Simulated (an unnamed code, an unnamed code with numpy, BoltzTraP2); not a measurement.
# GaN: deformation potentials from strained cells, part 2 of 2

Wanted: volume and shear deformation potentials of GaN, with elastic constants from the same runs. The cell was relaxed beforehand at this level; its volume lies 6.2 % under that of the starting entry.

unnamed code; DFT LDA, scalar-relativistic, plane waves, PAW.

So far. Step 7 (Strained cell: along z, -0.5 %): The run ends at a pressure of 1.26 GPa. Step 8 (Strained cell: shear along [111], +0.5 %): The run ends at a pressure of 0.02 GPa.

## (9) Strained cell: shear along [111], -0.5 %

The opposite sign, so that central differences cancel the even orders.

The cell differs from the one that the last finished run ended in (a 2.971 → 2.942 Å, b 2.971 → 2.942 Å, c 2.971 → 2.942 Å, α 59.3 → 60.7°, β 59.3 → 60.7°, γ 59.3 → 60.7°).

The input, input.yaml:

```yaml
crystal:
  lattice:
    - [-0.0209050204, 2.08004953, 2.08004953]
    - [2.08004953, -0.0209050204, 2.08004953]
    - [2.08004953, 2.08004953, -0.0209050204]
  atoms:
    - { symbol: Ga, position: [0.0, 0.0, 0.0] }
    - { symbol: "N", position: [0.5, 0.5, 0.5] }
kpoints:
  mp_grid: { grid: [10, 10, 10] }
hamiltonian:
  xc: lda
scf:
  occupations: { method: gaussian, width: 0.01 }
  n_extra_bands: 6
output:
  forces: true
  stress: true
  eigenvalues: true
  eigenstates:
    kpoints:
      - [0.0, 0.5, 0.5]
      - [0.5, 0.0, 0.5]
      - [0.5, 0.5, 0.0]
      - [0.0, -0.177045297, 0.177045297]
      - [-0.177045297, 0.0, 0.177045297]
      - [-0.177045297, 0.177045297, 0.0]
      - [-0.177045297, -0.354090595, -0.177045297]
      - [-0.177045297, -0.177045297, -0.354090595]
      - [-0.354090595, -0.177045297, -0.177045297]
  write_potential: true
  volumetric_format: npy
```

On the command line:

```console
$ dft run input.yaml --threads 2 --pin off --max-ram 5120MiB --backend cpu --events-out ev --progress --plain --runs-dir out
```

Numbers of over 12 decimals in the logs are rounded to 6 here.

Output:

```text
[...]
Crystal: 2 atoms, lattice volume = 18.270 Å³
Basis set: ecut = 420 eV, 337 PW (Γ)
Bands: 15, of which v1, the nominal top of the filled ones, is band 9 counted from 1 (8 counted from 0)
Symmetry: 12 space group operations
[...]
k-points: 116 of 1000
[...]
k-point 0: bands = [... 5 lower, -0.6328, 12.7836, 12.7836, 12.9814, 16.0659, 28.0052, 28.0052, 28.4710, ... 2 higher]
  k-point 1: bands = [... 5 lower, -0.6438, 11.6659, 12.8148, 12.9840, 16.9640, 25.6762, 27.3459, 27.5496, ... 2 higher]
  k-point 2: bands = [... 5 lower, -0.6263, 9.6027, 12.9058, 13.0502, 18.2000, 23.6640, 25.6106, 25.7445, ... 2 higher]
  k-point 115: bands = [... 5 lower, -0.4871, 5.0194, 13.1729, 13.1729, 18.0358, 22.2873, 22.2873, 23.0785, ... 2 higher]
[key lines of the parts left out:]
SCF converged after 6 iterations
Free energy (F): -4081.208952 eV
Fermi energy:    13.719995 eV
P = ⅓ Tr σ = 0.0144 GPa (0.144 kbar)
```

Elapsed: 0.91 s, on 2 threads of Intel Xeon 6975P-C (Granite Rapids), shared host; peak memory 0.36 GiB; 1.6 s of CPU time.

From the run's Fermi level; bands 1 to 9 are filled. Levels at the listed points:

```
     k1       k2       k3  band 7 (eV)  band 8 (eV)  band 9 (eV)  band 10 (eV)  band 11 (eV)  band 12 (eV)
      0      0.5      0.5       -7.734       -3.602       -3.403        0.2916         7.489         11.78
    0.5        0      0.5       -7.734       -3.602       -3.403        0.2916         7.489         11.78
    0.5      0.5        0       -7.734       -3.602       -3.403        0.2916         7.489         11.78
      0   -0.177    0.177       -5.142       -2.693      -0.2531         6.004         8.668         9.665
 -0.177        0    0.177       -5.142       -2.693      -0.2531         6.004         8.668         9.665
 -0.177    0.177        0       -5.142       -2.693      -0.2531         6.004         8.668         9.665
 -0.177  -0.3541   -0.177        -5.07       -2.641      -0.3388         5.918         8.527         9.724
 -0.177   -0.177  -0.3541        -5.07       -2.641      -0.3388         5.918         8.527         9.724
-0.3541   -0.177   -0.177        -5.07       -2.641      -0.3388         5.918         8.527         9.724
```

The run ends at a pressure of 0.01 GPa.

## (10) Deformation potentials

Levels of different cells share no zero. Differences between bands need none; single edges are taken against the potential at the nuclei.

This step: DFT LDA, scalar-relativistic, plane waves, PAW (unnamed code with numpy post-processing).

This step gave:

| Property | Result |
| --- | --- |
| bulk modulus | 249.3 GPa |
| conduction volume potential | -5.733 eV, from the electrostatic potential at the nuclei |
| valence volume potential | 0.764 eV, from the electrostatic potential at the nuclei |
| C11 | 385.6 GPa |
| C12 | 180.8 GPa |
| C44 | 228.1 GPa |
| Ξu of the X valleys | 11.22 eV, Herring-Vogt Xi_u of that conduction valley |
| volume deformation potential of the gap | -6.498 eV, dE_gap/dlnV |
| pressure coefficient of the gap | 26.1 meV/GPa |

Central differences at +-0.005; hydro per unit volume strain; trig: xy = yz = xz; mean over a degenerate set; potential at the nuclei: smooth potential under a Gaussian of 0.2 Å, mean over atoms; neither reference gives absolute potentials. Deformation, by row:

```
strain        band     point  kx (Å⁻¹)  ky (Å⁻¹)  kz (Å⁻¹)  dE/d(strain), from the electrostatic potential at the nuclei (eV)  the same from the deepest semicore band (eV)  lowest branch less the mean (eV)  highest branch less the mean (eV)
 hydro  conduction         X    -1.503         0         0                                                             -5.733                                             -                                 -                                  -
 hydro     valence  Γ-K 0.47         0     0.532    -0.532                                                              0.764                                             -                                 -                                  -
    zz  conduction         X    -1.503         0         0                                                             -9.474                                             -                                 -                                  -
    zz  conduction         X         0         0    -1.503                                                              1.745                                             -                                 -                                  -
    zz     valence  Γ-K 0.47         0     0.532    -0.532                                                              0.083                                             -                                 -                                  -
    zz     valence  Γ-K 0.47     0.532    -0.532         0                                                               2.16                                             -                                 -                                  -
  trig  conduction         X    -1.503         0         0                                                              0.011                                             -                                 -                                  -
  trig     valence  Γ-K 0.47         0     0.532    -0.532                                                             -8.589                                             -                                 -                                  -
  trig     valence  Γ-K 0.47    -0.532         0    -0.532                                                              8.606                                             -                                 -                                  -
```

One per cent more volume, by uniform scaling, moves the gap of 0.59 eV by -65 meV.

## (11) What came out

```yaml
bulk_modulus: 249.3 GPa
conduction_volume_potential: -5.733 eV, from the electrostatic potential at the nuclei
valence_volume_potential: 0.764 eV, from the electrostatic potential at the nuclei
c11: 385.6 GPa
c12: 180.8 GPa
c44: 228.1 GPa
u_of_the_x_valleys: 11.22 eV, Herring-Vogt Xi_u of that conduction valley
volume_deformation_potential_of_the_gap: -6.498 eV, dE_gap/dlnV
pressure_coefficient_of_the_gap: 26.1 meV/GPa
```

**Reading.** The gap changes by -6.50 eV per unit of uniform volume strain, and by 26 meV per GPa of hydrostatic pressure. Uniform shrinking of the cell opens the gap. A stretch along a cube axis splits the equivalent conduction valleys, which repopulates them and changes the conductivity mass. Differences between bands need no reference. Shifts of a single edge depend on the reference, and the one used here is not absolute. Spin–orbit coupling is left out, which can shift and split bands of the heavier elements. Heavy hole masses rest on level differences of a few meV, which the changing plane-wave count disturbs at this cutoff; they can be off by a quarter.

[Launcher and loader lines and one remark on files are left out of these logs.]

[Logs are printed without paths, hosts, clocks, repeated set-up lines and the standing remarks that a program may print on its own settings, such as how far it seeks lower states.]

[Hosts, paths, dates, database ids (printed as entryN), source tags and the programs' standing remarks are cut or masked in the printed files.]
